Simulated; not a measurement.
# Sc_Al (+1) in a 72-atom cell of AlN (P6_3mc), part 3 of 3

Aim: the structure, spin and electronic states of Sc_Al in AlN (P6_3mc) with charge +1. The model is a cell of 72 host atoms with 1 Al taken out and 1 Sc put in.

Plane-wave PAW DFT, r2SCAN and HSE06; relaxation and single points of a defect supercell at fixed charge in a uniform background.

So far: Set-up; Geometry, r2SCAN; Relaxing the atoms, HSE06.

**4. Levels and charges at this geometry**

Level of this step: plane-wave PAW DFT, HSE06; single point of a supercell at fixed charge in a uniform background; PAW set soft_1.

This run also reports how far each state near the gap is spread, and the spin density at the nuclei.

qp1_M1.hyb/input.yaml

```yaml
crystal:
  checkpoint: "../qp1_M1.hrelax.run"
  host: checkpoint
total_charge: 1
basis:
  ecutwfc: 420
  xc_grid: 2
hamiltonian:
  xc: hse06
  pseudopotentials: { kind: paw, paw: { folder: soft_1 } }
kpoints:
  mp_grid: { grid: [1, 1, 1], shift: [0.25, 0.25, 0.25] }
magnetization:
  spin_polarized: true
  initial_magnetization: 1
  spin_locking: { lock_magnetization: hard }
scf:
  occupations: { method: fixed }
  max_iter: 100
output:
  forces: true
  charged_corrections:
    epsilon: [4.49, 4.49, 4.72]
    static_epsilon: [8.15, 8.15, 9.65]
    defect_position: [0.444444, 0.555556, 0.499602]
  eigenvalues: true
  eigenstates: { localisation: true }
  populations: true
  efg: {}
  write_density: true
  write_potential: true
  volumetric_format: npy
checkpoint:
  read: "../qp1_M1.hrelax.run"
  write: "../qp1_M1.hyb.run"
  compress: false
  write_wavefunctions: false
  write_every: 100000
```

Launch:

```console
$ dft run input.yaml --threads 8 --pin off --max-ram 18841MiB --backend cpu --events-out ev --progress --plain --runs-dir out
```

Numbers of over 12 decimals in the logs are rounded to 6 here.

Log:

```text
[...]
Crystal: 72 atoms, lattice volume = 748.907 Å³
Basis set: ecut = 420 eV, 14685 PW (Γ), exchange–correlation on 128×128×144 points (8 copies of the dense FFT grid, shifted against one another)
Bands: 220, of which v1, the nominal top of the filled ones, is band 148 counted from 1 (147 counted from 0)
Symmetry: 1 space group operations
k-points: 1
[...]
Stability of the state it starts from, as read at its close in the collinear treatment: not read, because the functional holds exact exchange (a hybrid, or Hartree-Fock), whose exchange loop this test does not read (fock_operator); its run was given moments
[...]
Frozen-core exchange: fock
[...]
atom  42  Al V_zz =    +0.893809   η = 0.3003   by run symmetry: not_imposed
[...]
atom  43  N  V_zz =    -1.948941   η = 0.0767   by run symmetry: not_imposed
[...]
F Makov-Payne    = n/a  (the rows are of the electrons' constant alone; dft place-levels tells what screens the charge)
[...]
--- Band table (eV) ---
[...]
--- Löwdin populations: 72 sites ---
  site symbol       q [e]    m [muB]
     0     Al      1.8772    -0.0012
     1     Al      1.8834    -0.0006
  [... 6 atoms left out ...]
     8     Al      1.8875    -0.0012
  [... 1 atom left out ...]
    10      N      5.9864     0.0038
  [... 21 atoms left out ...]
    32     Al      1.8868    -0.0011
    33     Sc      9.8233     0.0576
    34      N      5.9765     0.0032
    35      N      6.0352     0.0045
  [... 3 atoms left out ...]
    39      N      5.7699     0.6212
    40     Al      1.8876    -0.0012
    41     Al      1.8915    -0.0007
    42      N      5.9859     0.0058
  [... 29 atoms left out ...]
  spilling = 0.008000 (of n_electrons = 295.000000)
[key lines of the parts left out:]
Magnetization: 1.0000 μB (148.0000 up, 147.0000 down)
Free energy (F): -34895.263974 eV
Fermi energy:    6.162698 (↑ 6.147905, ↓ 6.162698) eV
```

Elapsed: 2.9 min, on 8 threads of Arm Neoverse V1, shared host; peak memory 3 GiB.

The column dr2 measures how far the density is from self-consistency, as an energy; F and HF (Harris–Foulkes) agree once it is small.

From eigenstates.tsv, first k-point; energies on the run's zero. The participation number counts the atoms that a state is spread over, of 72; bands count from 0.

| spin | band | energy (eV) | occupation | participation | largest share on | share |
| --- | --- | --- | --- | --- | --- | --- |
| down | 141 | 5.815 | 1.00 | 25.2 | N11 | 0.13 |
| down | 142 | 5.913 | 1.00 | 33.5 | N35 | 0.08 |
| down | 143 | 5.959 | 1.00 | 38.4 | N36 | 0.07 |
| down | 144 | 6.005 | 1.00 | 31.3 | N35 | 0.07 |
| down | 145 | 6.075 | 1.00 | 38.4 | N28 | 0.05 |
| down | 146 | 6.163 | 1.00 | 41.1 | N55 | 0.04 |
| down | 147 | 7.003 | 0.00 | 4.0 | N40 | 0.48 |
| down | 148 | 12.264 | 0.00 | 5.4 | Sc34 | 0.41 |
| down | 149 | 12.368 | 0.00 | 4.2 | Sc34 | 0.47 |
| down | 150 | 12.726 | 0.00 | 3.9 | Sc34 | 0.50 |
| down | 151 | 12.883 | 0.00 | 4.5 | Sc34 | 0.46 |
| up | 142 | 5.799 | 1.00 | 22.7 | N11 | 0.14 |
| up | 143 | 5.907 | 1.00 | 32.9 | N35 | 0.07 |
| up | 144 | 5.963 | 1.00 | 37.5 | N36 | 0.06 |
| up | 145 | 5.993 | 1.00 | 32.2 | N59 | 0.06 |
| up | 146 | 6.052 | 1.00 | 37.9 | N35 | 0.05 |
| up | 147 | 6.148 | 1.00 | 42.3 | N55 | 0.04 |
| up | 148 | 12.219 | 0.00 | 5.1 | Sc34 | 0.42 |
| up | 149 | 12.316 | 0.00 | 4.1 | Sc34 | 0.48 |
| up | 150 | 12.707 | 0.00 | 4.0 | Sc34 | 0.49 |
| up | 151 | 12.863 | 0.00 | 8.1 | Sc34 | 0.33 |
| up | 152 | 12.872 | 0.00 | 4.8 | Sc34 | 0.44 |

Under HSE06 at one point at (¼, ¼, ¼), the highest filled state is spin down, spread over 41 of 72 atoms, and the lowest empty one, 0.84 eV above it, is spin down, spread over 4 of 72 atoms.

Löwdin populations of the atoms near the centre, and their excess over far atoms of the same element, which can also hold differences between inequivalent host sites (the log counts sites from 0):

| atom | distance from the centre (Å) | electrons | excess |
| --- | --- | --- | --- |
| Sc34 | 0.01 | 9.823 | - |
| N35 | 2.01 | 5.977 | -0.062 |
| N11 | 2.01 | 5.986 | -0.052 |
| N43 | 2.01 | 5.986 | -0.052 |
| N40 | 2.16 | 5.770 | -0.268 |
| N36 | 3.05 | 6.035 | -0.003 |
| Al9 | 3.11 | 1.888 | 0.011 |
| Al41 | 3.11 | 1.888 | 0.011 |

The largest moments in the atoms' spheres: N40 0.45, N15 0.08, N47 0.07, N39 0.07, Sc34 0.03, N4 0.01 μB.

Contact couplings A = (2/3) μ0 ge μB gN μN ρs / (2S h), for each element's most abundant magnetic isotope:

| atom | isotope | distance from the centre (Å) | contact spin density (e/Å³) | A (MHz) |
| --- | --- | --- | --- | --- |
| Sc34 | 45Sc | 0.01 | 0.371 | 59.7 |
| Al13 | 27Al | 3.16 | -0.176 | -30.5 |
| Al45 | 27Al | 3.16 | -0.173 | -29.8 |
| Al37 | 27Al | 3.16 | -0.167 | -28.9 |
| N40 | 14N | 2.16 | 0.423 | 20.3 |
| Al38 | 27Al | 4.96 | 0.0763 | 13.2 |
| Al6 | 27Al | 5.87 | -0.0362 | -6.2 |
| Al70 | 27Al | 5.87 | -0.0341 | -5.9 |
| Al14 | 27Al | 5.87 | -0.0268 | -4.6 |
| Al30 | 27Al | 5.88 | -0.0247 | -4.3 |

Spin density in the ac plane at fractional y = 0.556, through the centre, with atoms of Al and N and Sc within 0.45 Å of it.

Ten even steps from '_' (-0.05 × 1e-1 e/Å³) to '@' (7.22 × 1e-1 e/Å³), each cell a mean:
```
____________________________________________________
____________________________________________________
____________________________________________________
____________________________________________________
____________________..::::__________________________
____________________--@@##..________________________
____________________..**==__________________________
____________________::@@**..________________________
____________________..----..________________________
______________________..____________________________
____________________________________________________
____________________________________________________
____________________________________________________
____________________________________________________
____________________________________________________
____________________________________________________
____________________________________________________
____________________________________________________
____________________________________________________
____________________________________________________
____________________________________________________
____________________________________________________
____________________________________________________
____________________________________________________
```
Columns run along a (9.3 Å), rows up along c (10.0 Å). Atoms in or near the plane, at fractional coordinates: Al at (0.11, 0.50), N at (0.11, 0.19), Al at (0.11, 0.00), N at (0.11, 0.69), Sc at (0.44, 0.50), N at (0.44, 0.19), Al at (0.44, 0.00), N at (0.44, 0.72), Al at (0.78, 0.50), N at (0.78, 0.19), Al at (0.78, 0.00), N at (0.78, 0.69).

Electrostatic potential energy in the ac plane at fractional y = 0.556, through the centre, with atoms of Al and N and Sc within 0.45 Å of it. With pseudopotentials it is smooth inside the atoms' cores, unlike the true potential.

Ten even steps from '0' (-40 eV) to '9' (11 eV), each cell a mean:
```
87997799977986899878986899
97667899987667999986668999
99889999999889999999899999
99999999999999999999999999
99999988899889988899999988
89778987886237887898789877
86214888883005888873037878
95003899995127999971017999
98547999998779999996369999
98778999987678999998789999
86776899973124899976777999
77997799850002799868996899
77997799961003799878986899
97667899985346899986668999
99889999998889999999889999
99999999999999999999999999
99999988899999988999999988
89878987898679877898789877
86214887884016887883037878
95003899983005999971017999
98447999997458999996359999
98778999998778999998789999
86776899976776899976777999
77997799978997799868996899
```
Columns run along a (9.3 Å; values clipped at the 3rd and 97th percentile), rows up along c (10.0 Å). Atoms in or near the plane, at fractional coordinates: Al at (0.11, 0.50), N at (0.11, 0.19), Al at (0.11, 0.00), N at (0.11, 0.69), Sc at (0.44, 0.50), N at (0.44, 0.19), Al at (0.44, 0.00), N at (0.44, 0.72), Al at (0.78, 0.50), N at (0.78, 0.19), Al at (0.78, 0.00), N at (0.78, 0.69).

Valence density in the ac plane at fractional y = 0.556, through the centre, with atoms of Al and N and Sc within 0.45 Å of it. It is the smooth field of the valence electrons, not physical close to the nuclei.

Ten steps, logarithmic in the rise over the least value, from '0' (0.1 e/Å³) to '9' (7.9 e/Å³), each cell a mean:
```
32001334331002344321012344
32112334332112344321112344
21111223221111223211112233
11111111111111111111111121
12222111123443211122222111
34554321246765321245554211
46776421357886422357775322
46887421246775311357875322
35675310124543211246764211
23443210013442100134443100
11222111136886211112221111
21001222258997422220002222
32001333348997433321012344
32112333335664333321112344
21111223211211223221112233
11111111111111111111111121
12222111122332111122222111
34554321235654311235554211
46776422247776422357775322
46887421247876421357875322
35676321135665311246764211
23444210123443100134443100
12222111111111111112221111
21001222221001222220002222
```
Columns run along a (9.3 Å), rows up along c (10.0 Å). Atoms in or near the plane, at fractional coordinates: Al at (0.11, 0.50), N at (0.11, 0.19), Al at (0.11, 0.00), N at (0.11, 0.69), Sc at (0.44, 0.50), N at (0.44, 0.19), Al at (0.44, 0.00), N at (0.44, 0.72), Al at (0.78, 0.50), N at (0.78, 0.19), Al at (0.78, 0.00), N at (0.78, 0.69).

**5. What came out**

```
charge                                                                 : +1
total moment                                                           : 1.00 μB, locked in the input
energy gained in the first finished relaxation of this state as set up : 3.08 eV, from the randomly displaced start
largest displacement from the ideal sites (HSE06)                      : 0.27 Å, counted against the far atoms
neighbours of Sc34 (HSE06)                                             : N 2.00, N 2.01, N 2.01, N 2.17, N 3.04, Al 3.10, Al 3.10, Al 3.10, Al 3.13, Al 3.14, Al 3.14, Al 3.14, Al 3.14, Al 3.14 Å
move of Sc34 off its site                                              : 0.00 Å
highest filled state at the first k-point                              : spin down, spread over 41 of 72 atoms
lowest empty state at the first k-point                                : 0.84 eV above it, spin down, spread over 4 of 72 atoms
largest moment in an atom's sphere                                     : 0.45 μB on N40, 2.2 Å from the centre
largest contact hyperfine coupling                                     : 60 MHz (45Sc, Sc34)
```

**Reading.** At charge +1 the cell relaxes by 3.08 eV from its start (a figure that depends in part on that start) in its first finished relaxation; after the last one (HSE06) atoms stand up to 0.27 Å from the ideal sites; at the first k-point the highest filled state is spread over 41 of 72 atoms and the lowest empty one lies 0.84 eV above it. The energy fell by 3.076 eV from the randomly displaced start; against the sites as typed, N43 ends farthest off, by 0.16 Å, once the mean shift is taken out. Under HSE06, from the first step to the last the energy fell by 0.078 eV, and the largest move was 0.13 Å (N40). Limits: one k-point off the zone centre stands for the whole zone.

[Logs are printed without paths, hosts, clocks, repeated set-up lines and the standing remarks that a program may print on its own settings, such as how far it seeks lower states.]

[Hosts, paths, dates, database ids (printed as entryN), source tags and the programs' standing remarks are cut or masked in the printed files.]

[A defect's name tells the site on which it was built; relaxed atoms can leave that site.]

[For some hosts the program warned that the k-mesh of the response run may be too coarse for force constants and the static dielectric constant; such warnings are not shown here.]
